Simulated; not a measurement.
# Knight shift and Korringa relaxation time of ²⁷Al in Al₂Cu from the spin response to a field

Al₂Cu is the equilibrium θ phase of aluminium–copper alloys. To find it by ²⁷Al magnetic resonance, one needs to know how far the conduction electrons shift its line and how long the nuclei take to recover between pulses. Both follow from the electron spin density at the nucleus. The first attempt below contains an error in the relaxation part, which a check exposes and which is then corrected.

## From spin density to shift

An electron spin density $\rho_s(0)$ at the nucleus produces the Fermi contact field

$$B_{contact}=\tfrac23\,\mu_0\mu_B\,\rho_s(0).$$

Here $\rho_s$ is the excess of electrons with moments along the applied field, each counted as one Bohr magneton. A field $B$ acting on the spins induces a moment proportional to $B$, provided the response is linear. The contact field is then proportional to $B$ too, and the contact Knight shift is

$$K=\frac{B_{contact}}{B}=A_{hf}\,\frac{M/n}{B}.$$

$M/n$ is the induced moment per atom, in Bohr magnetons, and $A_{hf}$ is the contact field per unit of that moment. Orbital and dipolar fields are left out. The core s shells also respond, by exchange with the polarised outer electrons, so the contact field is given with and without them.

The starting structure came from the Crystallography Open Database. The applied fields are far above those of magnets used for magnetic resonance, to make a small response visible in the calculation.

| quantity | symbol | value | unit | origin |
| --- | --- | --- | --- | --- |
| applied field | $B_1$ | 200 | T | set in the calculation |
| induced spin moment per cell | $M$ | 0.03226 | μB | computed [1] |
| contact field at Al from the valence electrons | $B_{val}$ | 0.2843 | T | computed [1] |
| the same with the response of the core shells | $B_{tot}$ | 0.2851 | T | computed [1] |
| atoms in the cell | $n$ | 6 | – | from the cell |
| g factor of ²⁷Al | $g_N$ | 1.4566 | – | tabulated nuclear g factor |
| temperature | $T$ | 77 | K | chosen condition |
| second field | $B_2$ | 400 | T | set in the calculation |

[1] Computed: unnamed code, PBE, k mesh 9×9×9, collinear, uniform Zeeman field on the spins, smearing 0.1 eV, positions as given in the measured cell.

Constants: $N_A$ = 6.0221×10²³ 1/mol; $\mu_B$ = 9.2740×10⁻²⁴ J/T; $\mu_0$ = 1.2566×10⁻⁶ N/A²; $\hbar$ = 1.0546×10⁻³⁴ J s; $k_B$ = 1.3806×10⁻²³ J/K; $g_e$ = 2.0023; $\mu_N$ = 5.0508×10⁻²⁷ J/T; $h$ = 6.6261×10⁻³⁴ J s.

The spin susceptibility per mole of atoms, with $1\ \mathrm{J/T^2}=0.1\ \mathrm{emu}$, is

$$\chi_s=\frac{N_A\mu_B}{n}\frac{M}{B_1}
=\frac{6.0221\times10^{23}\times9.2740\times10^{-24}}{6}\times\frac{0.03226}{200}\times0.1
=15.0\times10^{-6}\ \mathrm{emu/mol}.$$

The hyperfine coupling is

$$A_{hf}=\frac{B_{tot}}{M/n}=\frac{0.2851}{0.03226/6}=53.0\ \mathrm{T}/\mu_B.$$

The moment in this ratio is an average over aluminium and copper atoms, not the moment on the aluminium atom itself.

The valence spin density at the nucleus follows from the contact law, with $10^{30}$ Å³ in a cubic metre:

$$\rho_s(0)=\frac{0.2843}{\tfrac23\times1.2566\times10^{-6}\times9.2740\times10^{-24}\times10^{30}}
=0.0366\ \text{Å}^{-3}.$$

The full contact shift and its valence part are

$$K=\frac{0.2851}{200}\times10^6=1426\ \mathrm{ppm},\qquad
K_{val}=\frac{0.2843}{200}\times10^6=1422\ \mathrm{ppm}.$$

The core shells add only 4 ppm. Core polarisation often opposes the valence term; a difference this small gives no firm ground for interpreting its sign.

## The relaxation constant, first attempt

The same contact coupling lets an electron and a nucleus exchange spin. Only electrons within about $k_BT$ of the Fermi level find empty states to scatter into, so $1/T_1\propto T$. The rate contains the square of coupling times density of states, and $K$ contains the same product once. It therefore cancels from $T_1TK^2$. Taking the golden rule with Planck's constant $h$ in its denominator gives

$$\mathcal S=T_1TK^2=\frac{h}{4\pi k_B}\left(\frac{\gamma_e}{\gamma_n}\right)^2.$$

The ratio of gyromagnetic ratios is

$$\frac{\gamma_e}{\gamma_n}=\frac{g_e\mu_B}{g_N\mu_N}
=\frac{2.0023\times9.2740\times10^{-24}}{1.4566\times5.0508\times10^{-27}}=2524,$$

and so

$$\mathcal S=\frac{6.6261\times10^{-34}}{4\pi\times1.3806\times10^{-23}}\times2524^2
=2.43\times10^{-5}\ \mathrm{s\,K}.$$

## A check from the density of states

Before this constant is used, the free-electron case can be worked through with its prefactors. Let $N$ be the number of states per unit energy for one spin direction, and let every state at the Fermi level have density $|\psi(0)|^2$ at the nucleus. The contact energy is $a\,\mathbf I\cdot\mathbf S$, with dimensionless spins and

$$a=\tfrac23\mu_0\gamma_e\gamma_n\hbar^2|\psi(0)|^2.$$

The field shifts the two spin populations by $N\gamma_e\hbar B$ relative to each other. Each electron carries a moment $\gamma_e\hbar/2$, which gives

$$K=\frac{aN}{2}\frac{\gamma_e}{\gamma_n}.$$

For a nuclear spin flip the matrix element is $a/2$, taking spin ½ for simplicity. Summing over occupied initial and empty final states gives a factor $N^2k_BT$. Flips in both directions contribute to the recovery, so

$$\frac1{T_1}=2\times\frac{2\pi}{\hbar}\left(\frac a2\right)^2N^2k_BT
=\frac{\pi}{\hbar}a^2N^2k_BT.$$

The same $T_1$ holds for the spin 5/2 of ²⁷Al when its levels share a common spin temperature. Eliminating $aN$ gives

$$T_1TK^2=\frac{\hbar}{4\pi k_B}\left(\frac{\gamma_e}{\gamma_n}\right)^2.$$

The first constant is larger than this by $h/\hbar=2\pi$. The fault lies in the golden rule, whose prefactor is $2\pi/\hbar$, or equally $4\pi^2/h$. Writing $2\pi/h$ made the rate too small and the relaxation time too long. A check of units could not reveal this, because $h$ and $\hbar$ have the same unit.

The corrected constant is

$$\mathcal S=\frac{1.0546\times10^{-34}}{4\pi\times1.3806\times10^{-23}}\times2524^2
=3.87\times10^{-6}\ \mathrm{s\,K}.$$

With the valence shift, to which the relation applies, the relaxation time at 77 K is

$$T_1=\frac{\mathcal S}{K_{val}^2T}
=\frac{3.87\times10^{-6}}{(1422\times10^{-6})^2\times77}=0.0249\ \mathrm{s}.$$

## Is the response linear?

If the first field is small enough, the shift found there predicts the contact field at the second:

$$B_{tot}(B_2)=K B_2=1426\times10^{-6}\times400=0.5704\ \mathrm{T}.$$

| quantity | estimate | reference | unit | estimate less reference |
| --- | --- | --- | --- | --- |
| contact field at the second field | 0.5704 | 0.5697 (a) | T | +7.0×10⁻⁴ (+0.1 %) |

(a) Full calculation: unnamed code, PBE, k mesh 9×9×9, smearing 0.1 eV, self-consistent run at 400 T.

The reference is a self-consistent calculation at the second field, with the same functional and zone sampling. The estimate is high by 0.1 %, partly because $K$ was rounded up to a whole ppm. The response is linear for the present purpose.

This agreement does not establish the size of $K$, since both runs share the same settings. The smearing of 0.1 eV is roughly fifteen times $k_BT$ at 77 K. It also exceeds the bare spin splitting at the second field, roughly 0.05 eV. Fine structure in the density of states near the Fermi level would thus be blurred in both runs, and the linearity test could not show its loss. Contact densities are also sensitive to the zone sampling. Since $T_1\propto K^{-2}$, an error of ten per cent in $K$ would change $T_1$ by about twenty per cent.

## What the numbers mean for an experiment

The calculation places the contact shift near 1430 ppm and the 77 K relaxation time near 25 ms. A pause of roughly a tenth of a second between pulses should therefore allow most of the magnetisation to recover. A measured line position also contains an orbital shift, and the non-cubic aluminium site adds anisotropy and quadrupole effects.

The Korringa time is less secure than the shift. Exchange enhances the uniform response, and with it $K$, more than the average over wave vectors that governs relaxation. In a simple metal this makes the true $T_1$ longer than the estimate. Antiferromagnetic fluctuations would act the other way, as would additional orbital or dipolar relaxation. No independent relaxation time is used here to settle the balance.

**Rule of thumb:** for ²⁷Al in a metal, $T_1T$ is about 4 s K divided by the square of the contact shift in thousandths. The rule holds when s-electron contact coupling dominates and exchange is weak. It should not be applied to a total shift with a large orbital part, or to one made small by cancelling contributions.

Measured cost of this study's runs, whether or not they are used above (PBE, spin-polarised, Al2Cu, 6 atoms, k-mesh 9×9×9, cutoff 420 eV), all on 4 threads of Arm Neoverse N1, shared host:

| run | wall time |
| --- | --- |
| SCF, fields at the nuclei and DOS | 30 s |
| SCF and fields at the nuclei | 28 s |
